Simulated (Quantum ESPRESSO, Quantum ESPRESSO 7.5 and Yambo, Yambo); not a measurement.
# Excitons of CdTe (F-43m): kernels and approximations

Aim: the absorption spectrum of CdTe (F-43m) with electron-hole interaction, and what each part of the kernel does.

Calculated with Quantum ESPRESSO 7.5 and Yambo 5.3.0; PBE and many-body steps on it, plane waves.

Most raw output is cut from this account.

The database entry behind the starting cell differs from later determinations by our own check (an axis about 1.1 % short against later determinations), so it need not match the best structure at ambient conditions.

## Step 1: Set-up

It takes space group F-43m (No. 216, cubic). The conventional cell has a = 6.410 Å, b = 6.410 Å, c = 6.410 Å, α = 90.00°, β = 90.00°, γ = 90.00°. Nearest to Cd lie 4 Te at 2.78 Å. Te has 4 Cd at 2.78 Å nearest. Farther neighbours and most contacts between anions are not listed.

As a file:

```cif
data_structure
_symmetry_space_group_name_H-M 'F-43m'
_symmetry_Int_Tables_number 216
_cell_length_a 6.4100
_cell_length_b 6.4100
_cell_length_c 6.4100
_cell_angle_alpha 90.000
_cell_angle_beta 90.000
_cell_angle_gamma 90.000
_cell_volume 263.37
loop_
_atom_site_label
_atom_site_type_symbol
_atom_site_symmetry_multiplicity
_atom_site_Wyckoff_symbol
_atom_site_fract_x
_atom_site_fract_y
_atom_site_fract_z
_atom_site_occupancy
Cd1 Cd 4 a 0.00000 0.00000 0.00000 1
Te1 Te 4 d 0.25000 0.25000 0.75000 1
```

The cell and positions come from the Crystallography Open Database and are kept as given unless a step says otherwise. Spin-orbit coupling is left out unless a step names it.

## Step 2: Empty states on the mesh, 4×4×4 mesh, 171 bands

This step: Quantum ESPRESSO 7.5; DFT, PBE, plane waves, norm-conserving pseudopotentials.

The sums over transitions need many empty states on a uniform mesh; this step solves for them.

Input file pw.in:

```
&control
  calculation = 'nscf'
  prefix = 'x'
  outdir = 'o'
  pseudo_dir = 'pseudo'
/
&system
  ibrav = 0
  nat = 2
  ntyp = 2
  ecutwfc = 94.0
  nbnd = 171
  force_symmorphic = .true.
/
&electrons
  conv_thr = 1e-9
  electron_maxstep = 80
  diago_full_acc = .true.
  diago_thr_init = 5e-6
/
ATOMIC_SPECIES
  Cd 112.41 Cd.upf
  Te 127.6 Te.upf
CELL_PARAMETERS angstrom
  -0.0000000000 3.2050000000 3.2050000000
  3.2050000000 -0.0000000000 3.2050000000
  3.2050000000 3.2050000000 -0.0000000000
ATOMIC_POSITIONS crystal
  Cd 0.0000000000 0.0000000000 0.0000000000
  Te 0.2500000000 0.2500000000 0.2500000000
K_POINTS automatic
  4 4 4 0 0 0
```

On the command line:

```console
OMP_NUM_THREADS=1 mpirun -n 4 pw.x -nk 4 -in pw.in > pw.out
```

It took 30 s on 4 MPI ranks of Arm Neoverse V1, shared host; peak memory 0.62 GiB; 2 min of CPU time.

This step gave:

```
gap                                                           : 0.8701 eV
k of the valence top                                          : 0, 0, 0
k of the conduction bottom                                    : 0, 0, 0
least direct gap                                              : 0.8701 eV
k points computed                                             : 8
lowest point of the top converged band, above the valence top : 89.9546 eV
```

On this mesh the gap is 0.870 eV.

The density comes from a self-consistent run that is not shown.

## Step 3: Conversion and set-up

This step: Yambo 5.3.0; conversion and set-up on PBE, plane waves, norm-conserving pseudopotentials.

The states are converted to the many-body program's format and the q mesh is built.

On the command line:

```console
(cd o/x.save; p2y > p2y.log; mv SAVE ../..); yambo > setup.log
```

## Step 4: Screening and self-energy, 4×4×4 mesh, 171 bands, screening to 197.3 eV

G0W0 replaces the xc potential by the self-energy, built once from these orbitals. Only a window of levels is corrected, while the sums run over the empty bands that the input names.

This step: G0W0 on PBE, plane waves, norm-conserving pseudopotentials.

Input file gw1.in:

```
HF_and_locXC
gw0
dyson
ppa
em1d
rim_cut
RandQpts= 1000000
RandGvec= 1 RL
EXXRLvcs= 94 Ry
VXCRLvcs= 376 Ry
Chimod= "HARTREE"
% BndsRnXp
 1 | 171 |
%
NGsBlkXp= 14.5 Ry
% LongDrXp
 1 | 1 | 1 |
%
% GbndRnge
 1 | 171 |
%
DysSolver= "n"
ExtendOut
PPAPntXp= 27.21138 eV
% QPkrange
 1 | 8 | 20 | 27 |
%
```

On the command line:

```console
OMP_NUM_THREADS=1 mpirun -n 4 yambo -F gw1.in -J gw1 -C gw1 > gw1.log
```

This step gave:

```
G0W0 gap on the mesh                         : 1.671 eV
starting gap on the mesh                     : 0.8701 eV
k of the valence top                         : 0, 0, 0
k of the conduction bottom                   : 0, 0, 0
least direct G0W0 gap on the computed points : 1.671 eV
```

The gap on the mesh goes from 0.87 eV to 1.67 eV, a correction of +0.80 eV.

The gap opens by 0.801 eV; the next steps shift the empty bands rigidly by 0.801 eV.

## Step 5: Excitons

Optical absorption needs the electron-hole interaction, solved here in a basis of vertical transitions on the mesh.

This step: Bethe-Salpeter equation on PBE with a scissors shift, plane waves, norm-conserving pseudopotentials.

Input file bse3.in:

```
optics
bss
bse
em1s
dipoles
rim_cut
RandQpts= 1000000
RandGvec= 1 RL
Chimod= "HARTREE"
BSKmod= "SEX"
BSEmod= "resonant"
BSSmod= "d"
BSENGexx= 30 Ry
BSENGBlk= 6 Ry
% BSEQptR
 1 | 1 |
%
% BSEBands
 20 | 27 |
%
% BEnRange
 0 | 7 | eV
%
% BDmRange
 0.1 | 0.1 | eV
%
BEnSteps= 141
% BLongDir
 1 | 0 | 0 |
%
% BndsRnXs
 1 | 91 |
%
NGsBlkXs= 6 Ry
% LongDrXs
 1 | 1 | 1 |
%
% KfnQP_E
 0.801 | 1.0 | 1.0 |
%
WRbsWF
```

On the command line:

```console
OMP_NUM_THREADS=1 mpirun -n 4 yambo -F bse3.in -J bse3 -C bse3 > bse3.log
```

This step gave:

- transitions in the window: 960
- direct gap of the transition levels: 1.671 eV
- lowest state: 1.569 eV
- first strong exciton (over a fiftieth of the strongest listed): 1.569 eV
- binding of the lowest state below the direct gap: 0.1017 eV
- Coulomb term of one mesh cell: 0.1201 eV

The binding is 0.85 times the screened Coulomb term of one mesh cell (0.12 eV), so it is not shown settled.

The lowest state lies at 1.569 eV, 0.102 eV under the direct gap.

Lines within 3 meV are set at the lowest of them, and the highest group, which the list may cut short, is left out. Exciton lines, with heights relative to the strongest:

```csv
position (eV),lines merged,"strength, relative"
1.569,3,100
3.108,3,94
3.178,3,0.0
3.201,2,0.0
3.226,8,0.5
```

The ε₂ has structure finer than the step of the table below, so its rows give means over 0.2 eV, whole bins alone (the curve runs from 0 to 7 eV). Peaks (eV: height): BSE 1.55: 60.0, 3.10: 58.9, 4.70: 37.7, 6.35: 10.1; no electron-hole interaction 1.65: 50.0, 3.30: 41.8, 4.90: 27.5, 5.25: 43.4, 6.45: 13.1.

Field along x; broadening 0.1 eV; transition window only. Limits: finite bands, cutoff and mesh; no spin-orbit coupling; exciton not shown settled in the k mesh. Table of ε₂ by photon energy; means over each step:

```csv
photon energy (eV),BSE,no electron-hole interaction
0.2,0.443,0.336
0.4,0.580,0.429
0.6,0.804,0.574
0.8,1.21,0.822
1.0,2.11,1.31
1.2,4.77,2.53
1.4,19.5,7.21
1.6,47.0,34.2
1.8,11.8,23.3
2.0,3.95,5.19
2.2,2.42,2.38
2.4,2.24,1.71
2.6,3.08,1.73
2.8,6.85,2.42
3.0,31.2,5.25
3.2,35.9,22.5
3.4,11.6,32.9
3.6,4.29,13.2
3.8,2.33,3.87
4.0,1.99,2.22
4.2,2.46,1.94
4.4,4.84,2.42
4.6,19.8,4.81
4.8,27.9,18.0
5.0,18.9,20.7
5.2,12.0,33.0
5.4,5.87,24.3
5.6,3.09,7.49
5.8,2.37,3.33
6.0,2.30,2.73
6.2,4.81,3.85
6.4,7.64,10.8
6.6,4.46,6.22
6.8,5.45,8.25
```

## Step 6: Levels from G0W0

This step: Bethe-Salpeter equation on PBE with G0W0 levels, plane waves, norm-conserving pseudopotentials.

bse4.in, as its differences from bse3.in of step 5:

```diff
@@ -21,3 +21,3 @@
 % BEnRange
- 0 | 7 | eV
+ 0 | 5 | eV
 %
@@ -26,3 +26,3 @@
 %
-BEnSteps= 141
+BEnSteps= 101
 % BLongDir
@@ -37,5 +37,3 @@
 %
-% KfnQP_E
- 0.801 | 1.0 | 1.0 |
-%
+KfnQPdb= "E < ./gw1/ndb.QP"
 WRbsWF
```

On the command line:

```console
OMP_NUM_THREADS=1 mpirun -n 4 yambo -F bse4.in -J bse4,bse3_W -C bse4 > bse4.log
```

Numbers from this step:

```yaml
transitions_in_the_window: 960
direct_gap_of_the_transition_levels: 1.671 eV
lowest_state: 1.569 eV
first_strong_exciton_over_a_fiftieth_of_the_strongest_listed: 1.569 eV
binding_of_the_lowest_state_below_the_direct_gap: 0.1015 eV
coulomb_term_of_one_mesh_cell: 0.1201 eV
```

The binding is 0.85 times the screened Coulomb term of one mesh cell (0.12 eV), so it is not shown settled.

The lowest state lies at 1.569 eV, 0.102 eV under the direct gap.

## Step 7: Triplet (no exchange term)

This step: Bethe-Salpeter equation on PBE with a scissors shift, plane waves, norm-conserving pseudopotentials.

bse5.in, as its differences from bse4.in of step 6:

```diff
@@ -12,3 +12,3 @@
 BSSmod= "d"
-BSENGexx= 30 Ry
+BSENGexx= 1 RL
 BSENGBlk= 6 Ry
@@ -37,3 +37,5 @@
 %
-KfnQPdb= "E < ./gw1/ndb.QP"
+% KfnQP_E
+ 0.801 | 1.0 | 1.0 |
+%
 WRbsWF
```

On the command line:

```console
OMP_NUM_THREADS=1 mpirun -n 4 yambo -F bse5.in -J bse5,bse3_W -C bse5 > bse5.log
```

The lowest triplet lies at 1.554 eV; without spin-orbit coupling triplets are dark, so no spectrum is read.

## Step 8: Beyond Tamm-Dancoff

bse6.in, as its differences from bse5.in of step 7:

```diff
@@ -10,5 +10,5 @@
 BSKmod= "SEX"
-BSEmod= "resonant"
+BSEmod= "coupling"
 BSSmod= "d"
-BSENGexx= 1 RL
+BSENGexx= 30 Ry
 BSENGBlk= 6 Ry
```

On the command line:

```console
OMP_NUM_THREADS=1 mpirun -n 4 yambo -F bse6.in -J bse6,bse3_W -C bse6 > bse6.log
```

Numbers from this step:

```yaml
transitions_in_the_window: 960
direct_gap_of_the_transition_levels: 1.671 eV
lowest_state: 1.569 eV
first_strong_exciton_over_a_fiftieth_of_the_strongest_listed: 1.569 eV
binding_of_the_lowest_state_below_the_direct_gap: 0.1024 eV
coulomb_term_of_one_mesh_cell: 0.1201 eV
```

The binding is 0.85 times the screened Coulomb term of one mesh cell (0.12 eV), so it is not shown settled.

The lowest state lies at 1.569 eV, 0.102 eV under the direct gap.

The ε₂ has structure finer than the step of the table below, so its rows give means over 0.2 eV, whole bins alone (the curve runs from 0 to 5 eV). Peaks (eV: height): BSE 1.55: 59.3, 3.10: 56.8, 4.70: 36.4; no electron-hole interaction 1.65: 49.9, 3.30: 41.7, 4.90: 27.5.

Field along x; broadening 0.1 eV; transition window only. Limits: finite bands, cutoff and mesh; no spin-orbit coupling; exciton not shown settled in the k mesh. ε₂ against photon energy; means over each step:

```csv
photon energy (eV),BSE,no electron-hole interaction
0.2,0.152,0.109
0.4,0.334,0.236
0.6,0.590,0.407
0.8,1.02,0.676
1.0,1.93,1.18
1.2,4.59,2.41
1.4,19.2,7.11
1.6,46.2,34.1
1.8,11.5,23.2
2.0,3.79,5.11
2.2,2.28,2.31
2.4,2.11,1.64
2.6,2.92,1.66
2.8,6.61,2.36
3.0,30.4,5.19
3.2,34.0,22.4
3.4,10.9,32.9
3.6,4.02,13.2
3.8,2.17,3.83
4.0,1.85,2.18
4.2,2.32,1.90
4.4,4.70,2.39
4.6,19.7,4.77
4.8,25.4,18.0
```

## Step 9: Finite momentum (q 2)

bse7.in, as its differences from bse6.in of step 8:

```diff
@@ -10,3 +10,3 @@
 BSKmod= "SEX"
-BSEmod= "coupling"
+BSEmod= "resonant"
 BSSmod= "d"
@@ -15,3 +15,3 @@
 % BSEQptR
- 1 | 1 |
+ 2 | 2 |
 %
```

On the command line:

```console
OMP_NUM_THREADS=1 mpirun -n 4 yambo -F bse7.in -J bse7,bse3_W -C bse7 > bse7.log
```

Numbers from this step:

```
transitions in the window                                      : 960
lowest state                                                   : 2.026 eV
first strong exciton (over a fiftieth of the strongest listed) : 2.766 eV
```

The lowest state lies at 2.026 eV.

## Step 10: Finite momentum (q 3)

bse8.in, as its differences from bse7.in of step 9:

```diff
@@ -15,3 +15,3 @@
 % BSEQptR
- 2 | 2 |
+ 3 | 3 |
 %
```

On the command line:

```console
OMP_NUM_THREADS=1 mpirun -n 4 yambo -F bse8.in -J bse8,bse3_W -C bse8 > bse8.log
```

This step gave:

| Item | Value |
| --- | --- |
| transitions in the window | 960 |
| lowest state | 2.390 eV |
| first strong exciton (over a fiftieth of the strongest listed) | 2.571 eV |

The lowest state lies at 2.390 eV.

The ε₂ has structure finer than the step of the table below, so its rows give means over 0.2 eV, whole bins alone (the curve runs from 0 to 5 eV). Peaks (eV: height): BSE 4.15: 0.585, 4.55: 0.589; no electron-hole interaction 2.65: 0.0940, 4.25: 0.475, 4.65: 0.288.

Longitudinal response along q; broadening 0.1 eV; transition window only; momentum transfer q number 3. Limits: finite bands, cutoff and mesh; no spin-orbit coupling; exciton not shown settled in the k mesh. Table of ε₂ by photon energy; means over each step:

```csv
photon energy (eV),BSE,no electron-hole interaction
0.2,0.00931,0.00864
0.4,0.00990,0.00915
0.6,0.0106,0.00971
0.8,0.0113,0.0103
1.0,0.0121,0.0110
1.2,0.0131,0.0118
1.4,0.0142,0.0127
1.6,0.0155,0.0138
1.8,0.0171,0.0152
2.0,0.0195,0.0171
2.2,0.0238,0.0202
2.4,0.0401,0.0293
2.6,0.0702,0.0715
2.8,0.0385,0.0511
3.0,0.0346,0.0314
3.2,0.0386,0.0313
3.4,0.0466,0.0354
3.6,0.0617,0.0432
3.8,0.100,0.0596
4.0,0.282,0.115
4.2,0.495,0.363
4.4,0.379,0.288
4.6,0.475,0.256
4.8,0.477,0.219
```

## Step 11: RPA with local fields (no direct term)

Input file bse9.in:

```
optics
bss
bse
em1s
dipoles
rim_cut
RandQpts= 1000000
RandGvec= 1 RL
Chimod= "HARTREE"
BSKmod= "HARTREE"
BSEmod= "resonant"
BSSmod= "h"
BSENGexx= 30 Ry
BSENGBlk= 6 Ry
% BSEQptR
 1 | 1 |
%
% BSEBands
 20 | 27 |
%
% BEnRange
 0 | 7 | eV
%
% BDmRange
 0.1 | 0.1 | eV
%
BEnSteps= 141
% BLongDir
 1 | 0 | 0 |
%
% BndsRnXs
 1 | 91 |
%
NGsBlkXs= 6 Ry
% LongDrXs
 1 | 1 | 1 |
%
% KfnQP_E
 0.801 | 1.0 | 1.0 |
%
BSHayTrs= -0.02
```

On the command line:

```console
OMP_NUM_THREADS=1 mpirun -n 4 yambo -F bse9.in -J bse9,bse3_W -C bse9 > bse9.log
```

This step gave:

```
transitions in the window           : 960
direct gap of the transition levels : 1.671 eV
```

## Step 12: Solver that the build lacks

Input file bse10.in:

```
optics
bss
bse
em1s
dipoles
rim_cut
RandQpts= 1000000
RandGvec= 1 RL
Chimod= "HARTREE"
BSKmod= "SEX"
BSEmod= "resonant"
BSSmod= "s"
BSENGexx= 30 Ry
BSENGBlk= 6 Ry
% BSEQptR
 1 | 1 |
%
% BSEBands
 20 | 27 |
%
% BEnRange
 0 | 5 | eV
%
% BDmRange
 0.1 | 0.1 | eV
%
BEnSteps= 101
% BLongDir
 1 | 0 | 0 |
%
% BndsRnXs
 1 | 91 |
%
NGsBlkXs= 6 Ry
% LongDrXs
 1 | 1 | 1 |
%
% KfnQP_E
 0.801 | 1.0 | 1.0 |
%
WRbsWF
```

On the command line:

```console
OMP_NUM_THREADS=1 mpirun -n 4 yambo -F bse10.in -J bse10,bse3_W -C bse10 > bse10.log
```

The run ended normally, though the input holds a fault or crude settings.

The fault put into this input: solver that the build lacks.

## Step 13: Empty states on the mesh, 6×6×6 mesh, 59 bands

This step: Quantum ESPRESSO 7.5; DFT, PBE, plane waves, norm-conserving pseudopotentials.

pw.in, as its differences from that of step 2:

```diff
@@ -11,3 +11,3 @@
   ecutwfc = 94.0
-  nbnd = 171
+  nbnd = 59
   force_symmorphic = .true.
@@ -31,2 +31,2 @@
 K_POINTS automatic
-  4 4 4 0 0 0
+  6 6 6 0 0 0
```

On the command line:

```console
OMP_NUM_THREADS=1 mpirun -n 4 pw.x -nk 4 -in pw.in > pw.out
```

Run time: 19 s. Hardware: 4 MPI ranks; peak memory 0.39 GiB; 76 s of CPU time.

This step gave:

```
gap                                                           : 0.8701 eV
k of the valence top                                          : 0, 0, 0
k of the conduction bottom                                    : 0, 0, 0
least direct gap                                              : 0.8701 eV
k points computed                                             : 16
lowest point of the top converged band, above the valence top : 32.98 eV
```

On this mesh the gap is 0.870 eV.

## Step 14: Conversion and set-up

This step: Yambo 5.3.0; conversion and set-up on PBE, plane waves, norm-conserving pseudopotentials.

On the command line:

```console
(cd o/x.save; p2y > p2y.log; mv SAVE ../..); yambo > setup.log
```

## Step 15: k mesh (6×6×6)

This step: Bethe-Salpeter equation on PBE with a scissors shift, plane waves, norm-conserving pseudopotentials.

bse12.in, as its differences from bse10.in of step 12:

```diff
@@ -11,5 +11,5 @@
 BSEmod= "resonant"
-BSSmod= "s"
+BSSmod= "d"
 BSENGexx= 30 Ry
-BSENGBlk= 6 Ry
+BSENGBlk= 4 Ry
 % BSEQptR
@@ -31,5 +31,5 @@
 % BndsRnXs
- 1 | 91 |
+ 1 | 59 |
 %
-NGsBlkXs= 6 Ry
+NGsBlkXs= 4 Ry
 % LongDrXs
```

On the command line:

```console
OMP_NUM_THREADS=1 mpirun -n 4 yambo -F bse12.in -J bse12 -C bse12 > bse12.log
```

Numbers from this step:

```yaml
transitions_in_the_window: 3240
direct_gap_of_the_transition_levels: 1.671 eV
lowest_state: 1.543 eV
first_strong_exciton_over_a_fiftieth_of_the_strongest_listed: 1.543 eV
binding_of_the_lowest_state_below_the_direct_gap: 0.1277 eV
coulomb_term_of_one_mesh_cell: 0.1470 eV
```

The binding is 0.87 times the screened Coulomb term of one mesh cell (0.15 eV), so it is not shown settled.

The lowest state lies at 1.543 eV, 0.128 eV under the direct gap.

Field along x; broadening 0.1 eV; transition window only. Limits: finite bands, cutoff and mesh; no spin-orbit coupling; exciton not shown settled in the k mesh. The ε₂ by photon energy; read off at these points:

```csv
photon energy (eV),BSE,no electron-hole interaction
0.00,0.164,0.124
0.15,0.189,0.140
0.35,0.235,0.170
0.50,0.285,0.201
0.70,0.390,0.262
0.85,0.527,0.335
1.05,0.906,0.515
1.20,1.65,0.804
1.40,6.29,2.01
1.55,18.8,6.43
1.70,5.74,14.4
1.90,1.83,2.74
2.05,1.32,1.34
2.25,1.37,0.922
2.40,1.89,0.941
2.60,4.81,1.38
2.75,17.0,2.62
2.80,22.2,3.61
2.95,9.29,12.3
3.10,8.57,7.00
3.25,21.2,5.58
3.30,17.7,7.22
3.45,6.03,16.0
3.60,4.53,6.08
3.80,10.6,4.46
3.95,5.42,8.64
4.15,5.17,3.94
4.30,14.5,3.50
4.35,19.7,4.11
4.50,13.5,10.9
4.60,16.8,12.3
4.65,15.0,11.2
4.85,7.96,17.8
5.00,12.2,9.51
```

## Step 16: The runs together

```csv
run,mesh,transitions,broadening (eV),direct gap (eV),lowest state (eV),binding (eV),mesh cell's term (eV),tallest peak (eV),height
excitons,4×4×4,960,0.1,1.671,1.569,0.102,0.120,1.55,60.0
levels from G0W0,4×4×4,960,0.1,1.671,1.569,0.102,0.120,1.55,59.8
triplet (no exchange term),4×4×4,960,0.1,1.671,1.554,0.117,0.120,-,-
beyond Tamm-Dancoff,4×4×4,960,0.1,1.671,1.569,0.102,0.120,1.55,59.3
finite momentum (q 2),4×4×4,960,0.1,-,2.026,-,-,4.40,9.15
finite momentum (q 3),4×4×4,960,0.1,-,2.390,-,-,-,-
RPA with local fields (no direct term),4×4×4,960,0.1,1.671,-,-,-,1.70,50.4
k mesh (6×6×6),6×6×6,3240,0.1,1.671,1.543,0.128,0.147,2.80,22.2
```

## Step 17: Results

| Property | Result |
| --- | --- |
| excitons | lowest state 1.569 eV (not settled in the k mesh) |
| levels from G0W0 | lowest state 1.569 eV (not settled in the k mesh) |
| triplet (no exchange term) | lowest state 1.554 eV (not settled in the k mesh) |
| beyond Tamm-Dancoff | lowest state 1.569 eV (not settled in the k mesh) |
| finite momentum (q 2) | lowest state 2.026 eV (not settled in the k mesh) |
| finite momentum (q 3) | lowest state 2.390 eV (not settled in the k mesh) |
| RPA with local fields (no direct term) | tallest peak 1.7 eV |
| k mesh (6×6×6) | lowest state 1.543 eV (not settled in the k mesh) |

In words: On the 4×4×4 mesh the lowest exciton lies at 1.569 eV, 0.102 eV below the direct gap; one cell of the mesh carries a screened Coulomb term of 0.12 eV, so this binding is not shown settled. Levels from G0W0, against «excitons (4×4×4)»: the lowest state stays within 0.01 eV (keys changed: KfnQP_E, BEnRange and BEnSteps). Triplet (no exchange term), against «excitons (4×4×4)»: the lowest state moves by −0.016 eV (keys changed: BSENGexx, BEnRange and BEnSteps). Triplets are dark. Beyond Tamm-Dancoff, against «excitons (4×4×4)»: the lowest state stays within 0.01 eV (keys changed: BSEmod, BEnRange and BEnSteps). Finite momentum (q 2), against «excitons (4×4×4)»: the lowest state moves by +0.457 eV (keys changed: BSEQptR, BEnRange and BEnSteps). Finite momentum (q 3), against «excitons (4×4×4)»: the lowest state moves by +0.820 eV (keys changed: BSEQptR, BEnRange and BEnSteps). RPA with local fields (no direct term), against «excitons (4×4×4)»: the tallest peak goes from 1.55 eV to 1.70 eV (keys changed: BSKmod, BSSmod and BSHayTrs). k mesh (6×6×6), against «excitons (4×4×4)»: the lowest state moves by −0.026 eV (keys changed: BndsRnXs, NGsBlkXs, BSENGBlk, BEnRange, BEnSteps and the mesh). A rigid shift treats all transitions alike. In the G0W0 table the openings from the upper filled bands to the empty bands at the same k run from +0.55 to +1.23 eV (median +0.84), where the shift is +0.80 eV, so peaks stand off by such differences. Lines within a few meV of each other can be one level split by numerical noise, or distinct levels. Screening is static and electronic alone, and only transitions inside the band window count. The many-body steps are scalar-relativistic: spin-orbit coupling is not in them.

[Paths, hosts, dates, memory and timing lines, banners, echoed tables and standing remarks are left out of the program output.]

[Logs are printed without paths, hosts, clocks, repeated set-up lines and the standing remarks that a program may print on its own settings, such as how far it seeks lower states.]

[Runs of the session that timed out or met a known fault of the program may be left out.]

[Hosts, paths, dates, database ids (printed as entryN), source tags and the programs' standing remarks are cut or masked in the printed files.]
